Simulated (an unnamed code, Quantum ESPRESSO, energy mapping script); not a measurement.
## Spin model of MnPd from collinear orders

How strongly do the moments of MnPd couple under LDA, QE, GBRV? The plan is to run several orders and fit a Heisenberg model.

Program: Quantum ESPRESSO 7.5. Level of theory: LDA; plane waves, collinear spin, no spin–orbit coupling. Results are calculated unless marked as measured.

The experiments to compare with:

“Crystal and magnetic structure of antiferromagnetic Mn2PtPd” (2020, arxiv:2003.11569) quotes from earlier work for MnPd, L1_0 (CuAu-I type) (bulk crystal): ordering temperature (Neel temperature) 780 K [literature value quoted for comparison; sample details not given].

### Step 1. Starting point

The structure is tetragonal, space group P4/mmm (No. 123). The conventional cell has a = 2.877 Å, b = 2.877 Å, c = 3.585 Å, α = 90.00°, β = 90.00°, γ = 90.00°. Nearest to Mn lie 8 Pd at 2.71 Å and 4 Mn at 2.88 Å. Nearest to Pd lie 8 Mn at 2.71 Å and 4 Pd at 2.88 Å. Farther neighbours are not listed.

A plain semilocal functional is the cheapest rung. It tends to spread open shells too far. These runs use Quantum ESPRESSO.

### Step 2. Order 1: parallel, cell A of 4 atoms

The parallel order is the zero of energy for this cell and mesh.

The potential files are GBRV's for LDA; pw.x takes the functional from them.

File pw.in:

```
&control
  calculation = 'scf'
  prefix = 'pw'
  outdir = './tmp/'
  pseudo_dir = './pseudo/'
  verbosity = 'low'
/
&system
  ibrav = 0
  nat = 4
  ntyp = 2
  ecutwfc = 45
  ecutrho = 360
  nbnd = 52
  occupations = 'smearing'
  smearing = 'fd'
  degauss = 0.00734986
  nspin = 2
  starting_magnetization(1) = 0.2333
/
&electrons
  conv_thr = 1.0e-08
  electron_maxstep = 120
  mixing_beta = 0.3
  mixing_mode = 'plain'
/
ATOMIC_SPECIES
  Mn 54.9380 Mn.upf
  Pd 106.4200 Pd.upf
CELL_PARAMETERS angstrom
  2.87700000 2.87700000 0.00000000
  2.87700000 -2.87700000 0.00000000
  -2.87700000 0.00000000 -3.58500000
ATOMIC_POSITIONS crystal
  Mn 0.00000000 0.00000000 0.00000000
  Mn 0.50000000 0.50000000 0.00000000
  Pd 0.25000000 0.75000000 0.50000000
  Pd 0.75000000 0.25000000 0.50000000
K_POINTS automatic
  10 10 10 0 0 0
```

Command:

```console
$ OMP_NUM_THREADS=1 mpirun -n 8 pw.x -nk 8 -in pw.in > pw.out
```

The log of the run:

```text
Program PWSCF v.7.5 starts
[...]
unit-cell volume          =     400.4935 (a.u.)^3
     number of atoms/cell      =            4
[...]
number of electrons       =        62.00
     number of Kohn-Sham states=           52
     kinetic-energy cutoff     =      45.0000  Ry
     charge density cutoff     =     360.0000  Ry
     scf convergence threshold =      1.0E-08
[...]
Exchange-correlation=  SLA  PZ   NOGX NOGC
[...]
atomic species   magnetization
[...]
16 Sym. Ops., with inversion, found
[...]
number of k points=   102  Fermi-Dirac smearing, width (Ry)=  0.0073
[...]
iteration #  1     ecut=    45.00 Ry     beta= 0.30
[...]
total energy              =    -817.78209810 Ry
     estimated scf accuracy    <       8.58940217 Ry
     total magnetization       =     4.84 Bohr mag/cell
     absolute magnetization    =     5.14 Bohr mag/cell
     iteration #  2     ecut=    45.00 Ry     beta= 0.30
[...]
total energy              =    -818.85970325 Ry
     estimated scf accuracy    <       7.94266386 Ry
     total magnetization       =     4.78 Bohr mag/cell
     absolute magnetization    =     4.86 Bohr mag/cell
     iteration #  3     ecut=    45.00 Ry     beta= 0.30
[...]
total energy              =    -819.88649623 Ry
     estimated scf accuracy    <       0.35814089 Ry
     total magnetization       =     7.76 Bohr mag/cell
     absolute magnetization    =     7.80 Bohr mag/cell
     iteration #  4     ecut=    45.00 Ry     beta= 0.30
[...]
total energy              =    -819.93843632 Ry
     estimated scf accuracy    <       0.04936275 Ry
     total magnetization       =     8.07 Bohr mag/cell
     absolute magnetization    =     8.11 Bohr mag/cell
     iteration #  5     ecut=    45.00 Ry     beta= 0.30
[...]
total energy              =    -819.94961219 Ry
     estimated scf accuracy    <       0.02042782 Ry
     total magnetization       =     8.15 Bohr mag/cell
     absolute magnetization    =     8.20 Bohr mag/cell
     iteration #  6     ecut=    45.00 Ry     beta= 0.30
[...]
total energy              =    -819.95351766 Ry
     estimated scf accuracy    <       0.00185058 Ry
     total magnetization       =     8.50 Bohr mag/cell
     absolute magnetization    =     8.58 Bohr mag/cell
     iteration #  7     ecut=    45.00 Ry     beta= 0.30
[...]
total energy              =    -819.95377057 Ry
     estimated scf accuracy    <       0.00169424 Ry
     total magnetization       =     8.52 Bohr mag/cell
     absolute magnetization    =     8.60 Bohr mag/cell
     iteration #  8     ecut=    45.00 Ry     beta= 0.30
[...]
total energy              =    -819.95387178 Ry
     estimated scf accuracy    <       0.00111564 Ry
     total magnetization       =     8.54 Bohr mag/cell
     absolute magnetization    =     8.62 Bohr mag/cell
     iteration #  9     ecut=    45.00 Ry     beta= 0.30
[...]
total energy              =    -819.95388777 Ry
     estimated scf accuracy    <       0.00032819 Ry
     total magnetization       =     8.56 Bohr mag/cell
     absolute magnetization    =     8.65 Bohr mag/cell
     iteration # 10     ecut=    45.00 Ry     beta= 0.30
[...]
total energy              =    -819.95394047 Ry
     estimated scf accuracy    <       0.00004743 Ry
     total magnetization       =     8.57 Bohr mag/cell
     absolute magnetization    =     8.66 Bohr mag/cell
     iteration # 11     ecut=    45.00 Ry     beta= 0.30
[...]
total energy              =    -819.95393916 Ry
     estimated scf accuracy    <       0.00001137 Ry
     total magnetization       =     8.57 Bohr mag/cell
     absolute magnetization    =     8.66 Bohr mag/cell
     iteration # 12     ecut=    45.00 Ry     beta= 0.30
[...]
total energy              =    -819.95394096 Ry
     estimated scf accuracy    <       0.00000089 Ry
     total magnetization       =     8.57 Bohr mag/cell
     absolute magnetization    =     8.66 Bohr mag/cell
     iteration # 13     ecut=    45.00 Ry     beta= 0.30
[...]
Magnetic moment per site  (integrated on atomic sphere of radius R)
     atom   1 (R=0.275)  charge= 13.5612  magn=  3.7857
     atom   2 (R=0.275)  charge= 13.5612  magn=  3.7857
     atom   3 (R=0.275)  charge= 14.3779  magn=  0.3630
     atom   4 (R=0.275)  charge= 14.3779  magn=  0.3630
     End of self-consistent calculation
     Number of k-points >= 100: set verbosity='high' to print the bands.
     the Fermi energy is    16.4349 ev
!    total energy              =    -819.95394108 Ry
     estimated scf accuracy    <          1.6E-09 Ry
     smearing contrib. (-TS)   =      -0.00581508 Ry
     internal energy E=F+TS    =    -819.94812600 Ry
     The total energy is F=E-TS. E is the sum of the following terms:
     one-electron contribution =    -293.04805163 Ry
     hartree contribution      =     185.99136637 Ry
     xc contribution           =    -114.86667052 Ry
     ewald contribution        =    -598.02477022 Ry
     total magnetization       =     8.57 Bohr mag/cell
     absolute magnetization    =     8.66 Bohr mag/cell
     convergence has been achieved in  13 iterations
=------------------------------------------------------------------------------=
   JOB DONE.
=------------------------------------------------------------------------------=
```

Elapsed: 55 s, on 8 MPI ranks of Arm Neoverse V2, shared host; peak memory 1.1 GiB.

Spin moment in the sphere by atom:

| atom | spin moment in the sphere (μB) |
| --- | --- |
| Mn1 | 3.79 |
| Mn2 | 3.79 |
| Pd3 | 0.36 |
| Pd4 | 0.36 |

The run ends ferromagnetic.

### Step 3. Order 2: compensated +−, cell A of 4 atoms

This order reverses 4 of the 4 neighbours at 2.88 Å, 2 of the 2 neighbours at 3.58 Å and 0 of the 4 neighbours at 4.07 Å, counted for an average magnetic atom.

Edit pw.in of step 2 so:

```diff
@@ -10,6 +10,6 @@
   nat = 4
-  ntyp = 2
+  ntyp = 3
   ecutwfc = 45
   ecutrho = 360
-  nbnd = 52
+  nbnd = 49
   occupations = 'smearing'
@@ -19,2 +19,3 @@
   starting_magnetization(1) = 0.2333
+  starting_magnetization(2) = -0.2333
 /
@@ -27,3 +28,4 @@
 ATOMIC_SPECIES
-  Mn 54.9380 Mn.upf
+  Mn1 54.9380 Mn.upf
+  Mn2 54.9380 Mn.upf
   Pd 106.4200 Pd.upf
@@ -34,4 +36,4 @@
 ATOMIC_POSITIONS crystal
-  Mn 0.00000000 0.00000000 0.00000000
-  Mn 0.50000000 0.50000000 0.00000000
+  Mn1 0.00000000 0.00000000 0.00000000
+  Mn2 0.50000000 0.50000000 0.00000000
   Pd 0.25000000 0.75000000 0.50000000
```

The log of the run:

```text
[banner, memory and clock lines left out]
Program PWSCF v.7.5 starts
[...]
unit-cell volume          =     400.4935 (a.u.)^3
     number of atoms/cell      =            4
[...]
number of electrons       =        62.00
     number of Kohn-Sham states=           49
     kinetic-energy cutoff     =      45.0000  Ry
     charge density cutoff     =     360.0000  Ry
     scf convergence threshold =      1.0E-08
[...]
Exchange-correlation=  SLA  PZ   NOGX NOGC
[...]
atomic species   magnetization
[...]
16 Sym. Ops., with inversion, found
[...]
number of k points=   102  Fermi-Dirac smearing, width (Ry)=  0.0073
[...]
iteration #  1     ecut=    45.00 Ry     beta= 0.30
[...]
total energy              =    -818.02966225 Ry
     estimated scf accuracy    <       8.10679972 Ry
     total magnetization       =     0.00 Bohr mag/cell
     absolute magnetization    =     5.29 Bohr mag/cell
     iteration #  2     ecut=    45.00 Ry     beta= 0.30
[...]
total energy              =    -819.01056226 Ry
     estimated scf accuracy    <       6.52444152 Ry
     total magnetization       =    -0.00 Bohr mag/cell
     absolute magnetization    =     5.17 Bohr mag/cell
     iteration #  3     ecut=    45.00 Ry     beta= 0.30
[...]
total energy              =    -819.90030734 Ry
     estimated scf accuracy    <       0.47164069 Ry
     total magnetization       =    -0.00 Bohr mag/cell
     absolute magnetization    =     6.95 Bohr mag/cell
[...]
total energy              =    -819.98074204 Ry
[...]
iteration # 12     ecut=    45.00 Ry     beta= 0.30
[...]
total energy              =    -819.98074649 Ry
     estimated scf accuracy    <       0.00000372 Ry
     total magnetization       =     0.00 Bohr mag/cell
     absolute magnetization    =     7.84 Bohr mag/cell
     iteration # 13     ecut=    45.00 Ry     beta= 0.30
[...]
Magnetic moment per site  (integrated on atomic sphere of radius R)
     atom   1 (R=0.275)  charge= 13.5561  magn=  3.6974
     atom   2 (R=0.275)  charge= 13.5561  magn= -3.6974
     atom   3 (R=0.275)  charge= 14.3758  magn=  0.0000
     atom   4 (R=0.275)  charge= 14.3758  magn=  0.0000
     End of self-consistent calculation
     Number of k-points >= 100: set verbosity='high' to print the bands.
     the Fermi energy is    16.3822 ev
!    total energy              =    -819.98074690 Ry
     estimated scf accuracy    <          5.6E-09 Ry
     smearing contrib. (-TS)   =      -0.00454026 Ry
     internal energy E=F+TS    =    -819.97620664 Ry
     The total energy is F=E-TS. E is the sum of the following terms:
     one-electron contribution =    -292.85564950 Ry
     hartree contribution      =     185.69673234 Ry
     xc contribution           =    -114.79251925 Ry
     ewald contribution        =    -598.02477022 Ry
     total magnetization       =     0.00 Bohr mag/cell
     absolute magnetization    =     7.84 Bohr mag/cell
     convergence has been achieved in  13 iterations
```

Elapsed: 53 s, on 8 MPI ranks; peak memory 1.1 GiB; 7.1 min of CPU time.

Spin moment in the sphere by atom:

| atom | spin moment in the sphere (μB) |
| --- | --- |
| Mn1 | 3.70 |
| Mn2 | -3.70 |
| Pd3 | 0.00 |
| Pd4 | 0.00 |

The run ends antiferromagnetic, 186.69 meV a magnetic atom below the parallel order of its cell (energies taken at zero occupation width, not the printed F).

### Step 4. Run 3 (parallel; cell B, 4 atoms)

A new cell needs its own zero of energy.

This run holds the same structure in another cell (a 4.069 → 2.877 Å, b 4.069 → 2.877 Å, c 4.597 → 7.170 Å, α 116.3 → 90.0°, β 116.3 → 90.0°).

File pw.in:

```
&control
  calculation = 'scf'
  prefix = 'pw'
  outdir = './tmp/'
  pseudo_dir = './pseudo/'
  verbosity = 'low'
/
&system
  ibrav = 0
  nat = 4
  ntyp = 2
  ecutwfc = 45
  ecutrho = 360
  nbnd = 52
  occupations = 'smearing'
  smearing = 'fd'
  degauss = 0.00734986
  nspin = 2
  starting_magnetization(1) = 0.2333
/
&electrons
  conv_thr = 1.0e-08
  electron_maxstep = 120
  mixing_beta = 0.3
  mixing_mode = 'plain'
/
ATOMIC_SPECIES
  Mn 54.9380 Mn.upf
  Pd 106.4200 Pd.upf
CELL_PARAMETERS angstrom
  2.87700000 0.00000000 0.00000000
  0.00000000 2.87700000 0.00000000
  0.00000000 0.00000000 7.17000000
ATOMIC_POSITIONS crystal
  Mn 0.00000000 0.00000000 0.00000000
  Mn 0.00000000 0.00000000 0.50000000
  Pd 0.50000000 0.50000000 0.25000000
  Pd 0.50000000 0.50000000 0.75000000
K_POINTS automatic
  13 13 5 0 0 0
```

The log of the run:

```text
[banner, memory and clock lines left out]
Program PWSCF v.7.5 starts
[...]
unit-cell volume          =     400.4935 (a.u.)^3
     number of atoms/cell      =            4
[...]
number of electrons       =        62.00
     number of Kohn-Sham states=           52
     kinetic-energy cutoff     =      45.0000  Ry
     charge density cutoff     =     360.0000  Ry
[...]
internal energy E=F+TS    =    -819.94803998 Ry
     The total energy is F=E-TS. E is the sum of the following terms:
     one-electron contribution =    -293.04644329 Ry
     hartree contribution      =     185.98806384 Ry
     xc contribution           =    -114.86489032 Ry
     ewald contribution        =    -598.02477022 Ry
     total magnetization       =     8.55 Bohr mag/cell
     absolute magnetization    =     8.65 Bohr mag/cell
     convergence has been achieved in  13 iterations
[key lines of the parts left out:]
!    total energy              =    -819.95388501 Ry
the Fermi energy is    16.4388 ev
```

Wall time 36 s (8 MPI ranks); peak memory 1 GiB; 4.8 min of CPU time.

The run ends ferromagnetic. For each magnetic atom its energy differs from the parallel run of the first cell by 0.48 meV, an error that one common reference would have brought in.

### Step 5. Order 4: compensated +−, cell B of 4 atoms

This order reverses 0 of the 4 neighbours at 2.88 Å, 2 of the 2 neighbours at 3.58 Å and 0 of the 4 neighbours at 4.07 Å, counted for an average magnetic atom.

Edit pw.in of step 4 so:

```diff
@@ -10,6 +10,6 @@
   nat = 4
-  ntyp = 2
+  ntyp = 3
   ecutwfc = 45
   ecutrho = 360
-  nbnd = 52
+  nbnd = 49
   occupations = 'smearing'
@@ -19,2 +19,3 @@
   starting_magnetization(1) = 0.2333
+  starting_magnetization(2) = -0.2333
 /
@@ -27,3 +28,4 @@
 ATOMIC_SPECIES
-  Mn 54.9380 Mn.upf
+  Mn1 54.9380 Mn.upf
+  Mn2 54.9380 Mn.upf
   Pd 106.4200 Pd.upf
@@ -34,4 +36,4 @@
 ATOMIC_POSITIONS crystal
-  Mn 0.00000000 0.00000000 0.00000000
-  Mn 0.00000000 0.00000000 0.50000000
+  Mn1 0.00000000 0.00000000 0.00000000
+  Mn2 0.00000000 0.00000000 0.50000000
   Pd 0.50000000 0.50000000 0.25000000
```

The log of the run:

```text
[banner, memory and clock lines left out]
Program PWSCF v.7.5 starts
[...]
unit-cell volume          =     400.4935 (a.u.)^3
     number of atoms/cell      =            4
[...]
number of electrons       =        62.00
     number of Kohn-Sham states=           49
     kinetic-energy cutoff     =      45.0000  Ry
     charge density cutoff     =     360.0000  Ry
[...]
internal energy E=F+TS    =    -819.94373524 Ry
     The total energy is F=E-TS. E is the sum of the following terms:
     one-electron contribution =    -293.02637225 Ry
     hartree contribution      =     185.95964488 Ry
     xc contribution           =    -114.85223765 Ry
     ewald contribution        =    -598.02477022 Ry
     total magnetization       =    -0.00 Bohr mag/cell
     absolute magnetization    =     8.07 Bohr mag/cell
     convergence has been achieved in  14 iterations
[key lines of the parts left out:]
!    total energy              =    -819.95193816 Ry
the Fermi energy is    16.4679 ev
```

Run time: 38 s. Hardware: 8 MPI ranks; peak memory 0.98 GiB; 5 min of CPU time.

The run ends antiferromagnetic, 21.26 meV a magnetic atom above the parallel order of its cell (energies taken at zero occupation width, not the printed F).

### Step 6. Order 5: parallel, cell C of 4 atoms

The parallel order again, as the reference for this cell.

This run holds the same structure in another cell (b 2.877 → 3.585 Å, c 7.170 → 5.754 Å).

File pw.in:

```
&control
  calculation = 'scf'
  prefix = 'pw'
  outdir = './tmp/'
  pseudo_dir = './pseudo/'
  verbosity = 'low'
/
&system
  ibrav = 0
  nat = 4
  ntyp = 2
  ecutwfc = 45
  ecutrho = 360
  nbnd = 52
  occupations = 'smearing'
  smearing = 'fd'
  degauss = 0.00734986
  nspin = 2
  starting_magnetization(1) = 0.2333
/
&electrons
  conv_thr = 1.0e-08
  electron_maxstep = 120
  mixing_beta = 0.3
  mixing_mode = 'plain'
/
ATOMIC_SPECIES
  Mn 54.9380 Mn.upf
  Pd 106.4200 Pd.upf
CELL_PARAMETERS angstrom
  -2.87700000 0.00000000 0.00000000
  0.00000000 0.00000000 -3.58500000
  0.00000000 -5.75400000 0.00000000
ATOMIC_POSITIONS crystal
  Mn 0.00000000 0.00000000 0.50000000
  Mn 0.00000000 0.00000000 0.00000000
  Pd 0.50000000 0.50000000 0.25000000
  Pd 0.50000000 0.50000000 0.75000000
K_POINTS automatic
  13 10 7 0 0 0
```

The log of the run:

```text
[banner, memory and clock lines left out]
Program PWSCF v.7.5 starts
[...]
unit-cell volume          =     400.4935 (a.u.)^3
     number of atoms/cell      =            4
[...]
number of electrons       =        62.00
     number of Kohn-Sham states=           52
     kinetic-energy cutoff     =      45.0000  Ry
     charge density cutoff     =     360.0000  Ry
[...]
internal energy E=F+TS    =    -819.94818275 Ry
     The total energy is F=E-TS. E is the sum of the following terms:
     one-electron contribution =    -293.04927616 Ry
     hartree contribution      =     185.99229808 Ry
     xc contribution           =    -114.86643446 Ry
     ewald contribution        =    -598.02477022 Ry
     total magnetization       =     8.57 Bohr mag/cell
     absolute magnetization    =     8.66 Bohr mag/cell
     convergence has been achieved in  13 iterations
[key lines of the parts left out:]
!    total energy              =    -819.95395465 Ry
the Fermi energy is    16.4400 ev
```

Elapsed: 71 s, on 8 MPI ranks; peak memory 1.2 GiB.

The run ends ferromagnetic. For each magnetic atom its energy differs from the parallel run of the first cell by -0.24 meV, an error that one common reference would have brought in.

### Step 7. Order 6: compensated +−, cell C of 4 atoms

This order reverses 2 of the 4 neighbours at 2.88 Å, 0 of the 2 neighbours at 3.58 Å and 4 of the 4 neighbours at 4.07 Å, counted for an average magnetic atom.

Edit pw.in of step 6 so:

```diff
@@ -10,6 +10,6 @@
   nat = 4
-  ntyp = 2
+  ntyp = 3
   ecutwfc = 45
   ecutrho = 360
-  nbnd = 52
+  nbnd = 49
   occupations = 'smearing'
@@ -19,2 +19,3 @@
   starting_magnetization(1) = 0.2333
+  starting_magnetization(2) = -0.2333
 /
@@ -27,3 +28,4 @@
 ATOMIC_SPECIES
-  Mn 54.9380 Mn.upf
+  Mn1 54.9380 Mn.upf
+  Mn2 54.9380 Mn.upf
   Pd 106.4200 Pd.upf
@@ -34,4 +36,4 @@
 ATOMIC_POSITIONS crystal
-  Mn 0.00000000 0.00000000 0.50000000
-  Mn 0.00000000 0.00000000 0.00000000
+  Mn1 0.00000000 0.00000000 0.50000000
+  Mn2 0.00000000 0.00000000 0.00000000
   Pd 0.50000000 0.50000000 0.25000000
```

The log of the run:

```text
[banner, memory and clock lines left out]
Program PWSCF v.7.5 starts
[...]
unit-cell volume          =     400.4935 (a.u.)^3
     number of atoms/cell      =            4
[...]
number of electrons       =        62.00
     number of Kohn-Sham states=           49
     kinetic-energy cutoff     =      45.0000  Ry
     charge density cutoff     =     360.0000  Ry
[...]
internal energy E=F+TS    =    -819.96840145 Ry
     The total energy is F=E-TS. E is the sum of the following terms:
     one-electron contribution =    -292.91771310 Ry
     hartree contribution      =     185.78941497 Ry
     xc contribution           =    -114.81533310 Ry
     ewald contribution        =    -598.02477022 Ry
     total magnetization       =    -0.00 Bohr mag/cell
     absolute magnetization    =     7.96 Bohr mag/cell
     convergence has been achieved in  13 iterations
[key lines of the parts left out:]
!    total energy              =    -819.97302855 Ry
the Fermi energy is    16.4030 ev
```

The job ended after 67 s (8 MPI ranks; peak memory 1.2 GiB; 8.9 min of CPU time).

The run ends antiferromagnetic, 133.65 meV a magnetic atom below the parallel order of its cell (energies taken at zero occupation width, not the printed F).

[end of part 1 of 2]

[Logs and program files are shortened in this print: banners, set-up blocks, solver, clock and traceback lines can be left out without a mark of their own.]

[Logs are printed without paths, hosts, clocks, repeated set-up lines and the standing remarks that a program may print on its own settings, such as how far it seeks lower states.]

[Hosts, paths, dates, database ids (printed as entryN), source tags and the programs' standing remarks are cut or masked in the printed files.]

[Where a cell is said to come from a database of computed structures, the database is the Materials Project.]
